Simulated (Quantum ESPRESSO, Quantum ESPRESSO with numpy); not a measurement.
# Be2C: band edges against volume, part 3 of 3

How do the gap and the masses of Be2C follow its volume? The cell was relaxed beforehand at this level; its volume lies 0.1 % over that of the starting entry.

Quantum ESPRESSO 7.5; DFT PBE, scalar-relativistic, plane waves, GBRV ultrasoft pseudopotentials.

So far, gap (eV): step 4 (band edges, V/V0 = 1) 1.17; step 10 (cell volume -4.0 %) 1.19; step 12 (cell volume +4.0 %) 1.16; step 14 (cell volume -6.0 %) 1.20; step 16 (cell volume +6.0 %) 1.15.

The database entry behind the starting cell differs from later determinations by our own check (0.1 to 0.3 % short, probably kX units), so it need not match the best structure at ambient conditions.

### Step 18. Band edges, V/V0 = 0.91

Input file bands.in:

```
&control
  verbosity = 'high'
   calculation = 'bands'
   prefix = 'x'
   outdir = './tmp'
   pseudo_dir = './pseudo'
/
&system
  nbnd = 15
   ibrav = 0
   nat = 3
   ntyp = 2
   ecutwfc = 45.0
   ecutrho = 270.0
   occupations = 'smearing'
   smearing = 'gaussian'
   degauss = 0.001
/
&electrons
  diago_full_acc = .true.
  diago_thr_init = 1.0d-9
   conv_thr = 1.0d-10
   mixing_beta = 0.7
   electron_maxstep = 100
/
ATOMIC_SPECIES
 Be      9.0122  Be.upf
 C      12.0110  C.upf
CELL_PARAMETERS angstrom
     0.000000000    2.098586301    2.098586301
     2.098586301    0.000000000    2.098586301
     2.098586301    2.098586301    0.000000000
ATOMIC_POSITIONS crystal
 Be     0.250000000   0.250000000   0.250000000
 Be     0.750000000   0.750000000   0.750000000
 C      0.000000000   0.000000000   0.000000000
K_POINTS crystal
 106
   0.000000000  0.500000000  0.500000000 1
   0.000000000  0.513360015  0.513360015 1
   0.013360015  0.500000000  0.513360015 1
   0.013360015  0.513360015  0.500000000 1
   0.009446957  0.509446957  0.518893915 1
  -0.009446957  0.509446957  0.500000000 1
   0.009446957  0.518893915  0.509446957 1
  -0.009446957  0.500000000  0.509446957 1
      [... 98 more points cut here ...]
```

Started as:

```sh
> OMP_NUM_THREADS=1 mpirun -n 4 pw.x -nk 4 -in bands.in > bands.out
```

What it wrote:

```text
[banner, memory and clock lines left out]
Program PWSCF v.7.5

     Atomic positions and unit cell read from directory:
     ./tmp/x.save/

     Message from routine setup:
     using ibrav=0 with symmetry is DISCOURAGED, use correct ibrav instead

     G-vector sticks info

     bravais-lattice index     =            0
     lattice parameter (alat)  =       5.6084  a.u.
     unit-cell volume          =     124.7404 (a.u.)^3
     number of atoms/cell      =            3
     number of atomic types    =            2
     number of electrons       =        12.00
[...]
-87.9832 -87.9655  -0.6489   4.1166   6.0878   6.0981  12.4571  17.6463
    25.4850  25.5197  27.9500  28.5104  28.5261  32.7901  33.6833

          k = 0.7071 0.0000 0.0189 (   636 PWs)   bands (ev):

   -87.9832 -87.9655  -0.6489   4.1166   6.0878   6.0981  12.4571  17.6463
    25.4850  25.5197  27.9500  28.5104  28.5261  32.7901  33.6833

     [... levels at further points cut ...]
          k = 0.0082-0.0082-0.0082 (   609 PWs)   bands (ev):

   -88.0017 -87.9486  -4.4875  11.1938  11.2130  11.2130  15.5595  15.5595
    15.5707  19.0560  25.1405  25.1405  25.1729  28.6991  28.6991

     XML data file, pseudopotentials, collected wavefunctions
```

Elapsed: 2.4 s, on 4 MPI ranks of Arm Neoverse V1, shared host; peak memory 0.16 GiB.

Principal masses from central differences at 0.008 and 0.03 1/Å; none where several bands meet, where no mass tensor could be fitted or where the gap at the point is too small for a parabola; 0.04 and 0.08 1/Å away from Γ, extrapolated to zero step, since the plane-wave count jumps with k. Band extrema:

```tsv
band	point	k1	k2	k3	valleys in the zone	degeneracy	E - E_VBM (eV)	direct gap there (eV)	m1 (m_e)	m2 (m_e)	m3 (m_e)	DOS mass of one valley (m_e)	conductivity mass (m_e)	non-parabolicity (1/eV)
conduction	X	0	0.5	0.5	3	1	1.213	6.328	0.232	0.232	0.707	0.336	0.299	-
valence	Γ	0	0	0	1	3	0	4.334	-	-	-	-	-	-
```

The gap is 1.213 eV, +39 meV against the first member of the series.

### Step 19. Cell, V/V0 = 0.88

The cell differs from the one that the last finished run ended in (a 2.968 → 2.935 Å, b 2.968 → 2.935 Å, c 2.968 → 2.935 Å).

Input file scf.in:

```
&control
   calculation = 'scf'
   prefix = 'x'
   outdir = './tmp'
   pseudo_dir = './pseudo'
   tprnfor = .true.
   tstress = .true.
/
&system
   ibrav = 0
   nat = 3
   ntyp = 2
   ecutwfc = 45.0
   ecutrho = 270.0
   occupations = 'smearing'
   smearing = 'gaussian'
   degauss = 0.001
/
&electrons
   conv_thr = 1.0d-10
   mixing_beta = 0.7
   electron_maxstep = 100
/
ATOMIC_SPECIES
 Be      9.0122  Be.upf
 C      12.0110  C.upf
CELL_PARAMETERS angstrom
     0.000000000    2.075266745    2.075266745
     2.075266745    0.000000000    2.075266745
     2.075266745    2.075266745    0.000000000
ATOMIC_POSITIONS crystal
 Be     0.250000000   0.250000000   0.250000000
 Be     0.750000000   0.750000000   0.750000000
 C      0.000000000   0.000000000   0.000000000
K_POINTS automatic
 8 8 8 0 0 0
```

Started as:

```sh
> OMP_NUM_THREADS=1 mpirun -n 4 pw.x -nk 4 -in scf.in > scf.out
```

What it wrote:

```text
[banner, memory and clock lines left out]
Program PWSCF v.7.5

     Message from routine setup:
     using ibrav=0 with symmetry is DISCOURAGED, use correct ibrav instead

     G-vector sticks info

     bravais-lattice index     =            0
     lattice parameter (alat)  =       5.5461  a.u.
     unit-cell volume          =     120.6281 (a.u.)^3
     number of atoms/cell      =            3
     number of atomic types    =            2
[...]
Total force =     0.000000     Total SCF correction =     0.000000

     Computing stress (Cartesian axis) and pressure

          total   stress  (Ry/bohr**3)                   (kbar)     P=      323.19
   0.00219699   0.00000000   0.00000000          323.19        0.00        0.00
   0.00000000   0.00219699  -0.00000000            0.00      323.19       -0.00
  -0.00000000  -0.00000000   0.00219699           -0.00       -0.00      323.19

     XML data file, charge density, pseudopotentials, collected wavefunctions
[key lines of the parts left out:]
!    total energy              =     -68.01824806 Ry
the Fermi energy is    12.5353 ev
convergence has been achieved in  10 iterations
```

Run time: 2 s. Hardware: 4 MPI ranks; peak memory 0.16 GiB.

The pressure is 32.32 GPa.

The run ends at a pressure of 32.32 GPa.

### Step 20. Band edges, V/V0 = 0.88

Input file bands.in:

```
&control
  verbosity = 'high'
   calculation = 'bands'
   prefix = 'x'
   outdir = './tmp'
   pseudo_dir = './pseudo'
/
&system
  nbnd = 15
   ibrav = 0
   nat = 3
   ntyp = 2
   ecutwfc = 45.0
   ecutrho = 270.0
   occupations = 'smearing'
   smearing = 'gaussian'
   degauss = 0.001
/
&electrons
  diago_full_acc = .true.
  diago_thr_init = 1.0d-9
   conv_thr = 1.0d-10
   mixing_beta = 0.7
   electron_maxstep = 100
/
ATOMIC_SPECIES
 Be      9.0122  Be.upf
 C      12.0110  C.upf
CELL_PARAMETERS angstrom
     0.000000000    2.075266745    2.075266745
     2.075266745    0.000000000    2.075266745
     2.075266745    2.075266745    0.000000000
ATOMIC_POSITIONS crystal
 Be     0.250000000   0.250000000   0.250000000
 Be     0.750000000   0.750000000   0.750000000
 C      0.000000000   0.000000000   0.000000000
K_POINTS crystal
 106
   0.000000000  0.500000000  0.500000000 1
   0.000000000  0.513211558  0.513211558 1
   0.013211558  0.500000000  0.513211558 1
   0.013211558  0.513211558  0.500000000 1
   0.009341983  0.509341983  0.518683965 1
  -0.009341983  0.509341983  0.500000000 1
   0.009341983  0.518683965  0.509341983 1
  -0.009341983  0.500000000  0.509341983 1
      [... 98 more points cut here ...]
```

Started as:

```sh
> OMP_NUM_THREADS=1 mpirun -n 4 pw.x -nk 4 -in bands.in > bands.out
```

What it wrote:

```text
[banner, memory and clock lines left out]
Program PWSCF v.7.5

     Atomic positions and unit cell read from directory:
     ./tmp/x.save/

     Message from routine setup:
     using ibrav=0 with symmetry is DISCOURAGED, use correct ibrav instead

     G-vector sticks info

     bravais-lattice index     =            0
     lattice parameter (alat)  =       5.5461  a.u.
     unit-cell volume          =     120.6281 (a.u.)^3
     number of atoms/cell      =            3
     number of atomic types    =            2
     number of electrons       =        12.00
[...]
-87.4758 -87.4556  -0.3841   4.4313   6.3788   6.3894  12.9114  18.3376
    26.3130  26.3480  28.9311  29.3707  29.3767  33.7865  34.7456

          k = 0.7071 0.0000 0.0187 (   628 PWs)   bands (ev):

   -87.4758 -87.4556  -0.3841   4.4313   6.3788   6.3894  12.9114  18.3376
    26.3130  26.3480  28.9311  29.3707  29.3767  33.7865  34.7456

     [... levels at further points cut ...]
          k = 0.0081-0.0081-0.0081 (   609 PWs)   bands (ev):

   -87.4970 -87.4363  -4.3028  11.6348  11.6540  11.6540  16.0654  16.0654
    16.0770  19.8920  25.8567  25.8567  25.8903  29.4268  29.4268

     XML data file, pseudopotentials, collected wavefunctions
```

Wall time 2.4 s (4 MPI ranks); peak memory 0.16 GiB; 9.2 s of CPU time.

Principal masses from central differences at 0.008 and 0.03 1/Å; none where several bands meet, where no mass tensor could be fitted or where the gap at the point is too small for a parabola; 0.04 and 0.08 1/Å away from Γ, extrapolated to zero step, since the plane-wave count jumps with k. Band extrema:

```tsv
band	point	k1	k2	k3	valleys in the zone	degeneracy	E - E_VBM (eV)	direct gap there (eV)	m1 (m_e)	m2 (m_e)	m3 (m_e)	DOS mass of one valley (m_e)	conductivity mass (m_e)	non-parabolicity (1/eV)
conduction	X	0	0.5	0.5	3	1	1.226	6.491	0.232	0.232	0.712	0.337	0.299	-
valence	Γ	0	0	0	1	3	0	4.399	-	-	-	-	-	-
```

The gap is 1.226 eV, +53 meV against the first member of the series.

### Step 21. The series

This step: DFT PBE, scalar-relativistic, plane waves, GBRV ultrasoft pseudopotentials (Quantum ESPRESSO with numpy post-processing).

Volume imposed; symmetry fixes shape and sites; hole masses are thermal values and scatter by a few per cent. Series, by row:

```tsv
V/V0	strain of the first free axis	strain of the second free axis	pressure (GPa)	volume (Å³/atom)	gap (eV)	VBM	CBM	electron conductivity mass (m_e)	hole conductivity mass (m_e)
0.88	-	-	32.32	5.958	1.226	Γ	X	0.299	0.387
0.91	-	-	22.49	6.162	1.213	Γ	X	0.299	0.39
0.94	-	-	13.94	6.365	1.2	Γ	X	0.299	0.39
0.96	-	-	8.86	6.5	1.19	Γ	X	0.299	0.388
0.98	-	-	4.23	6.636	1.182	Γ	X	0.299	0.391
1	-	-	0	6.771	1.173	Γ	X	0.299	0.389
1.02	-	-	-3.86	6.906	1.164	Γ	X	0.299	0.39
1.04	-	-	-7.4	7.042	1.155	Γ	X	0.299	0.389
1.06	-	-	-10.62	7.177	1.146	Γ	X	0.299	0.389
```

### Step 22. What came out

| Property | Result |
| --- | --- |
| V/V0 = 0.88 | gap 1.226 eV, electron conductivity mass 0.299 mₑ, pressure 32.3 GPa |
| V/V0 = 0.91 | gap 1.213 eV, electron conductivity mass 0.299 mₑ, pressure 22.5 GPa |
| V/V0 = 0.94 | gap 1.200 eV, electron conductivity mass 0.299 mₑ, pressure 13.9 GPa |
| V/V0 = 0.96 | gap 1.190 eV, electron conductivity mass 0.299 mₑ, pressure 8.9 GPa |
| V/V0 = 0.98 | gap 1.182 eV, electron conductivity mass 0.299 mₑ, pressure 4.2 GPa |
| V/V0 = 1 | gap 1.173 eV, electron conductivity mass 0.299 mₑ, pressure 0.0 GPa |
| V/V0 = 1.02 | gap 1.164 eV, electron conductivity mass 0.299 mₑ, pressure -3.9 GPa |
| V/V0 = 1.04 | gap 1.155 eV, electron conductivity mass 0.299 mₑ, pressure -7.4 GPa |
| V/V0 = 1.06 | gap 1.146 eV, electron conductivity mass 0.299 mₑ, pressure -10.6 GPa |

A parabola through the 5 volumes nearest rest with the conduction minimum at X gives dE_g/dlnV = -0.44 eV at V/V0 = 1, and the pressures give a bulk modulus of 202 GPa there, so the gap moves by 2 meV/GPa. The structure type is kept, and no dislocations or phase changes relieve the strain. Masses in the series are curvatures where the edge is a single band and thermal averages where it is degenerate or crowded, so they are not all alike in kind. Semilocal functionals usually give gaps that are too small, and light masses that are too light along with them. Without spin–orbit coupling the valence top is threefold; the coupling would split off one band and change the heavy-hole masses.

[Launcher and loader lines and one remark on files are left out of these logs.]

[Logs are printed without paths, hosts, clocks, repeated set-up lines and the standing remarks that a program may print on its own settings, such as how far it seeks lower states.]

[Hosts, paths, dates, database ids (printed as entryN), source tags and the programs' standing remarks are cut or masked in the printed files.]
